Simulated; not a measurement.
# One crystal, many levels of theory: Te2Mo (2H monolayer)

Which level of theory is worth its cost for the gap of Te2Mo (2H monolayer)?

Program: an electronic-structure code. Level of theory: density functionals, hybrids and G0W0, plane waves, PAW. Results are calculated unless marked as measured.

**The experiments to reproduce.**

- Gap 1.352 ± 0.003 eV: free-particle direct gap at K; magneto-absorption of Rydberg excitons; 4 K; monolayer (exfoliated monolayer encapsulated in hBN; kappa assumed 4.4) (“Revealing exciton masses and dielectric properties of monolayer semiconductors with high magnetic fields”, 2019, pmc:6744484).

- Gap 1.175 eV: optical gap, A:1s exciton energy at zero field; optical transmission; 4 K; monolayer (exfoliated monolayer encapsulated in hBN) (“Revealing exciton masses and dielectric properties of monolayer semiconductors with high magnetic fields”, 2019, pmc:6744484).

- Gap 1.9 eV: quasiparticle gap from dI/dV spectrum; scanning tunneling spectroscopy; 9 K; monolayer (MBE-grown monolayer on HOPG, 1H domain) on HOPG (“Electronic Janus lattice and kagome-like bands in coloring-triangular MoTe2 monolayers”, 2023, pmc:10562484).

- Gap 1.1 eV: direct optical gap (A exciton) from PL; photoluminescence; 300 K; monolayer (exfoliated monolayer on 90 nm SiO2/Si) on SiO2/Si (“Direct versus indirect band gap emission and exciton-exciton annihilation in atomically thin molybdenum ditelluride (MoTe2)”, 2016, arxiv:1602.03071).

## (1) The structure

The cell holds 3 atoms: 1 Mo and 2 Te. Its edges and angles: a = 3.444 Å, b = 3.444 Å, c = 30.500 Å, α = 90.0°, β = 90.0°, γ = 120.0°. Vacuum lies along c.

The structure was relaxed with PBEsol-D3(BJ). At the settings of the band run the largest force is still 0.09 eV/Å. The runs that relaxed it are not among those shown. Spin-orbit coupling is left out unless a step names it. The default PAW set here is soft_2. Its files were made with PBE. The Coulomb interaction is cut off across the vacuum.

## (2) PBEsol on the 6×6×1 mesh

The cheap functional maps the bands first; the places of the edges decide which points the dearer methods must see.

This step: DFT, PBEsol, plane waves, PAW.

input.yaml reads:

```yaml
crystal:
  lattice:
    - [3.444357272, 0.0, 0.0]
    - [-1.722178636, 2.9829008973, 0.0]
    - [0.0, 0.0, 30.5]
  atoms:
    - { symbol: Mo, position: [0.3333333333, 0.6666666667, 0.5] }
    - { symbol: Te, position: [0.6666666667, 0.3333333333, 0.5595307511] }
    - { symbol: Te, position: [0.6666666667, 0.3333333333, 0.4404692489] }
  periodic: [true, true, false]
kpoints:
  mp_grid: { grid: [6, 6, 1] }
  band_path:
    path:
      - [0, 0, 0]
      - [0.5, 0, 0]
      - [0.3333333333333, 0.3333333333333, 0]
      - [0, 0, 0]
    npoints: 10
hamiltonian:
  xc: pbesol
scf:
  occupations: { method: fermi_dirac, width: 0.02 }
  n_extra_bands: 5
output:
  eigenvalues: true
  forces: true
  stress: true
  write_density: true
  write_potential: true
  elf: true
  volumetric_format: npy
```

Launch:

```bash
$ dft run input.yaml --threads 3 --pin off --max-ram 92160MiB --backend cuda --events-out ev --progress --plain --runs-dir out --devices 1 --max-vram 13GiB
```

Numbers of over 12 decimals in the logs are rounded to 6 here.

What it wrote:

```text
scf.n_extra_bands = 5 over 23 filled bands (N_el = 46.0): the run solves 28 bands
GPUs: using 1 of 1 available (devices: 1).
Engine: dft, x86_64-unknown-linux-gnu
Pseudopotentials: kind: paw
Pseudopotential: Mo, paw, valence charge 14, recommended cutoff 420 eV (normal), Mo.paw
Pseudopotential: Te, paw, valence charge 16, recommended cutoff 420 eV (normal), Te.paw
Functional definition: PBEsol
  exchange = pbesol_x
  correlation = pbesol_c
device memory: the entry about to start is reckoned to put 4.2 GiB on a device that reports 32.5 GiB free (of which the cap on the GPU budget leaves the run 13.0 GiB)
GPU FFT provider: cuFFT
GPU libraries: cuBLAS 13.8.2, cuFFT 12.4.0, cuSOLVER 12.3.4
Crystal: 3 atoms, lattice volume = 313.362 Å³
Basis set: ecut = 420 eV, 6089 PW (Γ), exchange–correlation on 48×48×432 points (8 copies of the dense FFT grid, shifted against one another)
Bands: 28, of which v1, the nominal top of the filled ones, is band 23 counted from 1 (22 counted from 0)
Symmetry: 12 space group operations
Space group: P-6m2 (ITA 187), of the structure as read, at distance tolerance 6.8e-5 Å
k-points: 7 of 36 (time reversal used)
Non-local potential: Mo, projectors of the file, l = 0: 3, l = 1: 2, l = 2: 2, l = 3: 1
Non-local potential: Te, projectors of the file, l = 0: 2, l = 1: 2, l = 2: 2, l = 3: 2
PAW form: soft (Blöchl's): semilocal exchange-correlation on the pseudo side does not see the compensation charge
PAW frozen core: Mo, regenerated for the run's functional, and the local potential with it (the file was generated under x = pbe(κ = 0.804, μ = 0.219515), c = pbe(β = 0.066725))
PAW frozen core: Te, regenerated for the run's functional, and the local potential with it (the file was generated under x = pbe(κ = 0.804, μ = 0.219515), c = pbe(β = 0.066725))
PAW one-centre angular grid: Mo, 590 points (default); XC on 64 Gauss nodes
PAW one-centre angular grid: Te, 590 points (default); XC on 64 Gauss nodes
Initial density: superposition of atomic densities (neutral atoms: chi_scale 0, normalization atom), corrected by the library's trained network
Initial wavefunctions: pseudopotential atomic-orbital guess
GPU buffer pool allocated for 124416 grid points (all kernels)
GPU transforms: local potential and band sums: pruned to the plane-wave sphere, on 24×24×216
Functional: x = pbesol(κ = 0.804, μ = 0.123457), c = pbesol(β = 0.046)
SCF iter   1: F=—  HF=-18701.258455 eV  |F-HF|=—  |Δ(HF+E_count)|=         —  Δρ=2.93e-3  dr2=1.65e-2  ethr=1.77e-3  ⟨swp⟩=17.7  Hψ=1553  notcnv=0
preconditioner: auto → Resta (q_TF=auto, 1.982 Å⁻¹)  ε∞=2.4  [insulator: Δε(μ)=1.293 eV  Ē_g=7.506 eV  σ=0.020 eV  W_gap=1.00  n_scr=18 (ndim 8)  ℏωp=8.9 eV  f_vac=0.746  D(μ)=0.00/eV (n_scr^D=0)  ε∞_Penn≈2.4  vacuum switching on, ρ_ref=4.1e-3 e/Å³]
SCF iter   2: F=—  HF=-18701.259300 eV  |F-HF|=—  |Δ(HF+E_count)|=   8.45e-4  Δρ=1.41e-3  dr2=5.08e-3  ethr=3.59e-5  ⟨swp⟩=4.1  Hψ=542  notcnv=0  defer=7
SCF iter   3: F=—  HF=-18701.261687 eV  |F-HF|=—  |Δ(HF+E_count)|=   2.39e-3  Δρ=1.16e-3  dr2=1.16e-2  ethr=1.11e-5  ⟨swp⟩=3.7  Hψ=407  notcnv=0  defer=7
SCF iter   4: F=—  HF=-18701.260817 eV  |F-HF|=—  |Δ(HF+E_count)|=   8.69e-4  Δρ=2.50e-4  dr2=1.24e-4  ethr=1.11e-5  ⟨swp⟩=2.4  Hψ=280  notcnv=0  defer=7
SCF iter   5: F=—  HF=-18701.260750 eV  |F-HF|=—  |Δ(HF+E_count)|=   6.74e-5  Δρ=6.96e-5  dr2=1.63e-5  ethr=2.69e-7  ⟨swp⟩=3.4  Hψ=388  notcnv=0  defer=7
SCF iter   6: F=—  HF=-18701.261122 eV  |F-HF|=—  |Δ(HF+E_count)|=   3.72e-4  Δρ=1.57e-5  dr2=1.19e-6  ethr=3.54e-8  ⟨swp⟩=3.7  Hψ=439  notcnv=0  defer=7
SCF iter   7: F=—  HF=-18701.261122 eV  |F-HF|=—  |Δ(HF+E_count)|=   3.61e-7  Δρ=4.85e-6  dr2=1.23e-7  ethr=2.58e-9  ⟨swp⟩=3.3  Hψ=417  notcnv=0  defer=7
SCF iter   8: F=-18701.261123 eV  HF=-18701.261123 eV  |F-HF|=5.78e-9  |Δ(HF+E_count)|=   2.20e-7  Δρ=1.92e-6  dr2=1.25e-8  ethr=2.17e-10  ⟨swp⟩=25.9  Hψ=1992  notcnv=0
SCF 1 converged in 8 iterations: F = -18701.261123 eV  dr2 = 1.25e-8
[...]
device memory: the entry about to start is reckoned to put 2.7 GiB on a device that reports 32.2 GiB free (of which the cap on the GPU budget leaves the run 13.0 GiB)
NSCF: frozen V_eff on 31 k-points, pencils in batches of 32, up to order 124
SCF converged after 8 iterations
Free energy (F): -18701.261123 eV
Harris-Foulkes:  -18701.261123 eV  (|F-HF|=5.78e-9)
Internal energy: -18701.261123 eV  (E = F + TS)
E sigma→0 (E₀):  -18701.261123 eV
Fermi energy:    -4.260373 eV
--- Per-component energies (eV) ---
  E_band       = -1361.492325
  E_kinetic    = 807.213259
  E_local      = -110923.404881  (includes V_loc(G=0)·N_el)
  E_nonlocal   = -469.478878
  E_hartree    = 55285.202774
  E_xc         = -430.792582
  E_vxc        = -438.976701  (∫ρ·V_xc dr)
  E_paw        = -12314.451889  (= ΣΔE_a)
  E_vpaw       = -907.245085  (= ΣTr[D̂ρ^β])
  E_aug_tail   = -0.000315  (compensation charges beyond the density's cutoff)
  E_ewald      = 49343.492461
  E_core_change = 0.958930  (= ΣΔE_core)
  E_smearing   = -0.000000  (= −TS)
  E_closure    = 0.000000  (closes the sum)
  Σ components = -18701.261123   (vs F -18701.261123, Δ=0.00e0)
--- Forces (eV/Å), atoms counted from 1 ---
  atom   1  Mo     0.00000000    -0.00000000     0.00000000
  atom   2  Te    -0.00000000     0.00000000     0.08791428
  atom   3  Te    -0.00000000     0.00000000    -0.08791428
  max |Σ_I F_I| component: 1.39e-17 eV/Å
--- 2D stress c σ (N/m, compression-positive) ---
        1.751702       0.000000       0.000000
        0.000000       1.751702       0.000000
        0.000000       0.000000       0.000000
  P = ½ c Tr σ = 1.7517 N/m
--- Band table (eV; the first three rows and the last of 7) ---
  k-point 0: bands = [... 19 lower, -6.4581, -5.6464, -5.6464, -5.5907, -1.4550 (-1.4550°), -1.4550 (-1.4550°), -1.1595, -1.1595, ... 1 higher]
  k-point 1: bands = [... 19 lower, -6.1196, -6.1159, -5.7215, -5.6162, -2.8124, -2.5089, -1.9335, -1.2209, ... 1 higher]
  k-point 2: bands = [... 19 lower, -6.8621, -6.4921, -5.9764, -5.3592, -3.4018, -2.9353, -2.1090, -1.0188, ... 1 higher]
  k-point 6: bands = [... 19 lower, -8.0637, -7.8260, -6.7357, -4.8846, -3.5652, -3.1109, -2.1092, -0.4697, ... 1 higher]
  ° read free of the cell's end (the report's vacuum.weakly_bound_levels)
```

It took 7.1 s on 1 × NVIDIA H100 80GB HBM3 (shared by 6 runs) with 3 threads of AMD EPYC 7R13 (Zen 3), shared host; peak memory 1 GiB; 9.7 s of CPU time.

This step gave:

| Quantity | Value |
| --- | --- |
| filled bands | 23 |
| gap | 1.208 eV |
| valence top at | K |
| conduction bottom at | k = (0.200, 0.200, 0.000) |
| least direct gap | 1.319 eV |
| cell height | 30.50 Å |
| thickness between outer atoms | 3.631 Å |
| ionisation potential (top face) | 4.884 eV |
| electron affinity (top face) | 3.676 eV |

The gap is indirect, with the least direct gap 0.11 eV higher.

## (3) PBEsol+SOC on the 6×6×1 mesh

Spin-orbit coupling can split or shift the edges; a non-collinear run measures by how much.

This step: DFT, PBEsol with spin-orbit coupling, plane waves, PAW.

input.yaml, the sections that differ from step 2:

```yaml
kpoints:
  mp_grid: { grid: [6, 6, 1] }
  band_path:
    path:
      - [0.0, 0.0, 0.0]
      - [0.5, 0.0, 0.0]
      - [0.3333333333, 0.3333333333, 0.0]
      - [0.2, 0.2, 0.0]
    npoints: 1
scf:
  occupations: { method: fermi_dirac, width: 0.02 }
  n_extra_bands: 10
magnetization:
  noncollinear: true
  spin_orbit: true
output:
  eigenvalues: true
  forces: true
  stress: true
# crystal, hamiltonian: as in step 2
```

What it wrote:

```text
[...]
GPUs: using 1 of 1 available (devices: 1).
[...]
non-collinear run that drives no moment, with spin-orbit: no starting moment large enough to seed its density (crystal.atoms[].spin), no starting occupations that ask for one, no magnetisation constraint and no magnetic field, so the semilocal B_xc is pinned to zero
[...]
GPU FFT provider: cuFFT
GPU libraries: cuBLAS 13.8.2, cuFFT 12.4.0, cuSOLVER 12.3.4
Crystal: 3 atoms, lattice volume = 313.362 Å³
Basis set: ecut = 420 eV, 6089 PW (Γ), exchange–correlation on 48×48×432 points (8 copies of the dense FFT grid, shifted against one another)
Bands: 56, of which v1, the nominal top of the filled ones, is band 46 counted from 1 (45 counted from 0)
Symmetry: 12 space group operations + 12 with time reversal
[...]
k-points: 7 of 36 (time reversal used)
[...]
atom   1  Mo     0.00000000    -0.00000000     0.00000000
  atom   2  Te    -0.00000000     0.00000000     0.10090041
  atom   3  Te    -0.00000000     0.00000000    -0.10090041
  max |Σ_I F_I| component: 4.63e-18 eV/Å
--- 2D stress c σ (N/m, compression-positive) ---
        1.806095       0.000000       0.000000
        0.000000       1.806095       0.000000
        0.000000       0.000000       0.000000
  P = ½ c Tr σ = 1.8061 N/m
--- Band table (eV; the first three rows and the last of 7) ---
  k-point 0: bands = [... 42 lower, -5.5163, -5.5163, -5.4811, -5.4811, -1.8094 (-1.8094°), -1.8094 (-1.8094°), -1.4928 (-1.4928°), -1.4928 (-1.4928°), ... 6 higher]
  k-point 1: bands = [... 42 lower, -5.7040, -5.7040, -5.5282, -5.5282, -2.8303, -2.8303, -2.5223, -2.5223, ... 6 higher]
  k-point 2: bands = [... 42 lower, -5.9571, -5.9571, -5.3199, -5.3199, -3.3837, -3.3837, -2.9296, -2.9296, ... 6 higher]
  k-point 6: bands = [... 42 lower, -6.7380, -6.7106, -4.9717, -4.7561, -3.5734, -3.5352, -3.1232, -3.0524, ... 6 higher]
  ° read free of the cell's end (the report's vacuum.weakly_bound_levels)
[key lines of the parts left out:]
SCF converged after 9 iterations
Magnetization: |M| = 0.0000 μB,  M = (+0.0000, +0.0000, +0.0000) μB
Free energy (F): -18707.703955 eV
Fermi energy:    -4.207900 eV
```

The job ended after 12 s (1 × NVIDIA H100 80GB HBM3 (shared by 6 runs) with 3 threads; peak memory 1.1 GiB; 12 s of CPU time).

This step gave:

| Item | Value |
| --- | --- |
| gap | 1.092 eV |
| valence top at | K |
| conduction bottom at | k = (0.200, 0.200, 0.000) |
| least direct gap | 1.183 eV |
| cell height | 30.50 Å |
| thickness between outer atoms | 3.631 Å |
| ionisation potential (top face) | 4.756 eV |
| electron affinity (top face) | 3.664 eV |

The gap stands −0.12 eV against PBEsol.

## (4) HSE06 on the 6×6×1 mesh

The screened hybrid is the usual rung above semilocal functionals: a quarter of exact exchange, cut off beyond a few ångström.

This step: DFT, HSE06, plane waves, PAW.

Edit input.yaml of step 3 so:

```diff
@@ -20,12 +20,7 @@
 hamiltonian:
-  xc: pbesol
+  xc: hse06
 scf:
-  occupations: { method: fermi_dirac, width: 0.02 }
-  n_extra_bands: 10
-magnetization:
-  noncollinear: true
-  spin_orbit: true
+  occupations: { method: fixed }
+  n_extra_bands: 5
 output:
   eigenvalues: true
-  forces: true
-  stress: true
```

What it wrote:

```text
[...]
GPUs: using 1 of 1 available (devices: 1).
[...]
davidson cushion auto → on  (no smearing: the cushion is to keep the highest requested band from converging to the state above it; pin scf.eigensolver.cushion to override)
[...]
GPU FFT provider: cuFFT
GPU libraries: cuBLAS 13.8.2, cuFFT 12.4.0, cuSOLVER 12.3.4
Crystal: 3 atoms, lattice volume = 313.362 Å³
Basis set: ecut = 420 eV, 6089 PW (Γ)
[...]
k-point 0: bands = [... 19 lower, -7.0230, -6.0310, -6.0310, -5.9366, -1.0920, -1.0920, -0.7482, -0.7482, ... 1 higher]
  k-point 1: bands = [... 19 lower, -6.6229, -6.5693, -6.1524, -5.9781, -2.5234, -2.1852, -1.6137, -0.8121, ... 1 higher]
  k-point 2: bands = [... 19 lower, -7.4153, -7.0179, -6.3933, -5.7492, -3.1505, -2.7007, -1.7530, -0.5680, ... 1 higher]
  k-point 6: bands = [... 19 lower, -8.7194, -8.5157, -7.3229, -5.1392, -3.3393, -2.8477, -1.7378, 0.0843, ... 1 higher]
  the weakly bound empty levels are not read free of the cell's end (exact_exchange)
[key lines of the parts left out:]
Free energy (F): -18927.540470 eV
Fermi energy:    -5.139213 eV
```

Wall time 28 s (1 × NVIDIA H100 80GB HBM3 (shared by 6 runs) with 3 threads); peak memory 1.5 GiB.

Numbers from this step:

* gap: 1.653 eV
* valence top at: K
* conduction bottom at: k = (0.200, 0.200, 0.000)
* least direct gap: 1.800 eV
* ionisation potential (top face): 5.139 eV
* electron affinity (top face): 3.486 eV

The gap stands +0.44 eV against PBEsol.

## (5) G0W0@PBEsol, 9×9×1 mesh, 416 empty bands, screening to 70 eV

Now the one-shot GW correction: screening in the RPA, then the self-energy of the levels asked for.

This step: G0W0 on PBEsol, plane waves, PAW.

input.yaml reads:

```yaml
crystal:
  lattice:
    - [3.444357272, 0.0, 0.0]
    - [-1.722178636, 2.9829008973, 0.0]
    - [0.0, 0.0, 30.5]
  atoms:
    - { symbol: Mo, position: [0.3333333333, 0.6666666667, 0.5] }
    - { symbol: Te, position: [0.6666666667, 0.3333333333, 0.5595307511] }
    - { symbol: Te, position: [0.6666666667, 0.3333333333, 0.4404692489] }
  periodic: [true, true, false]
kpoints:
  mp_grid: { grid: [9, 9, 1] }
hamiltonian:
  xc: pbesol
scf:
  occupations: { method: fixed }
  convergence: { dr2_threshold: 1.0e-10 }
gw:
  n_empty_bands: 416
  ecut_chi: 70.0
  qp_bands: [v2, c2]
  qp_kpoints: band_edges
  screening: { model: contour_deformation }
```

What it wrote:

```text
GPUs: using 1 of 1 available (devices: 1).
[...]
GPU FFT provider: cuFFT
GPU libraries: cuBLAS 13.8.2, cuFFT 12.4.0, cuSOLVER 12.3.4
Crystal: 3 atoms, lattice volume = 313.362 Å³
Basis set: ecut = 420 eV, 6089 PW (Γ)
Bands: 28, of which v1, the nominal top of the filled ones, is band 23 counted from 1 (22 counted from 0)
[... 1 set-up line as in the run before ...]
[...]
k-points: 12 of 81 (time reversal used)
[...]
2    25     -2.5790   -13.4254    -3.7637   -17.8769  0.7208    -1.8700    -1.8913  root
[...]
11    22     -6.7348   -18.4373     1.9519   -16.3387  0.6901    -6.8827    -6.8815  root
    11    23     -4.8854   -18.0851     0.3003   -17.9321  0.7010    -4.7387    -4.7382  root
    11    24     -3.5641   -15.3242    -3.7818   -19.8187  0.6954    -2.8308    -2.8514  root
    11    25     -3.1097   -12.9047    -3.6755   -17.2361  0.7197    -2.4369    -2.4538  root
[key lines of the parts left out:]
SCF converged after 10 iterations
Free energy (F): -18701.262628 eV
Fermi energy:    -4.885409 eV
```

Wall time 1.8 min (1 × NVIDIA H100 80GB HBM3 (shared by 6 runs) with 3 threads); peak memory 2.2 GiB.

Numbers from this step:

```yaml
bands_summed: 439
plane_waves_in_the_screening_matrix: 431
g0w0_gap_on_the_mesh: 1.747 eV
k_of_the_valence_top: 0.3333, 0.3333, 0
k_of_the_conduction_bottom: 0.1111, 0.2222, 0
starting_gap_on_the_mesh: 1.310 eV
least_direct_g0w0_gap_on_the_computed_points: 1.887 eV
```

The gap on the mesh goes from 1.31 eV to 1.75 eV, a correction of +0.44 eV. Between the two edge states, bare exchange in place of the xc potential would open the gap by 4.18 eV, and correlation takes back 3.74 eV. The start differs from the 1.21 eV found before because this mesh misses an edge.

## (6) Gap and cost by level

Times are wall times on 1 × NVIDIA H100 80GB HBM3 (shared by 6 runs) with 3 threads of AMD EPYC 7R13 (Zen 3), shared host, good to a factor of about two. G0W0 rows are gaps on the mesh, lowered by the amount that the mesh misses the start's edges, a rough step that assumes the same correction there, and left as they are where G0W0 moved an edge. Each GW time includes its own self-consistent start, and the row with a band path holds that path's cost.

```
      level   mesh  empty bands, cutoff  gap (eV)  least direct gap (eV)     time
     PBEsol  6×6×1                    -      1.21                   1.32    7.1 s
 PBEsol+SOC  6×6×1                    -      1.09                   1.18     12 s
      HSE06  6×6×1                    -      1.65                   1.80     28 s
G0W0@PBEsol  9×9×1           416, 70 eV      1.64                      -  1.8 min
```

## (7) Summary of results

* PBEsol: 1.21 eV
* PBEsol+SOC: 1.09 eV
* HSE06: 1.65 eV
* G0W0@PBEsol: 1.64 eV (439 bands)
* how G0W0 is read: gap on the mesh, lowered by the amount that the mesh misses the start's edges, a rough step that assumes the same correction there
* known limits: not at the basis limit; coarse mesh for a sheet; no spin-orbit coupling

**Reading.** The lowest rung within 0.25 eV of G0W0@PBEsol is HSE06 (1.65 eV). Of the functionals, HSE06 lies nearest G0W0@PBEsol (+0.01 eV), at 0.26 times its time. Spin-orbit coupling changes the PBEsol gap by −0.12 eV; only rows marked SOC hold it. Against experiment, by G0W0@PBEsol: the direct gap of 1.89 eV lies +0.53 eV from the measured 1.352 ± 0.003 eV (electronic, 4 K, encapsulated, 2019); the direct gap of 1.89 eV lies +0.71 eV from the measured 1.175 eV (exciton, 4 K, encapsulated, 2019); the gap of 1.64 eV lies −0.26 eV from the measured 1.9 eV (electronic, 9 K, on HOPG, 2023); the direct gap of 1.89 eV lies +0.79 eV from the measured 1.1 eV (exciton, 300 K, on SiO2/Si, 2016). An exciton line or allowed optical edge lies below the quasiparticle gap by the binding energy; a forbidden edge can push the onset above it. The computed sheet is free-standing; a substrate or cover screens it further and lowers both gap and binding, while the exciton line moves little. The calculation has static nuclei and no excitons; a measured gap holds zero-point and thermal motion, which mostly lowers it. Bands and cutoff are finite, so the gap is not at the basis limit. The miss can reach some tenths of an eV and take either sign; the mesh is an error of its own. The mesh in the plane is coarse for a sheet; gap and any exciton binding can still move on denser ones.

[Paths, hosts, dates, memory and timing lines, banners, echoed tables and standing remarks are left out of the program output.]

[Logs are printed without paths, hosts, clocks, repeated set-up lines and the standing remarks that a program may print on its own settings, such as how far it seeks lower states.]

[Runs of the session that timed out or met a known fault of the program may be left out.]

[Cells called generated may have been cut or substituted from an entry of the Crystallography Open Database or the Materials Project.]

[Hosts, paths, dates, database ids (printed as entryN), source tags and the programs' standing remarks are cut or masked in the printed files.]
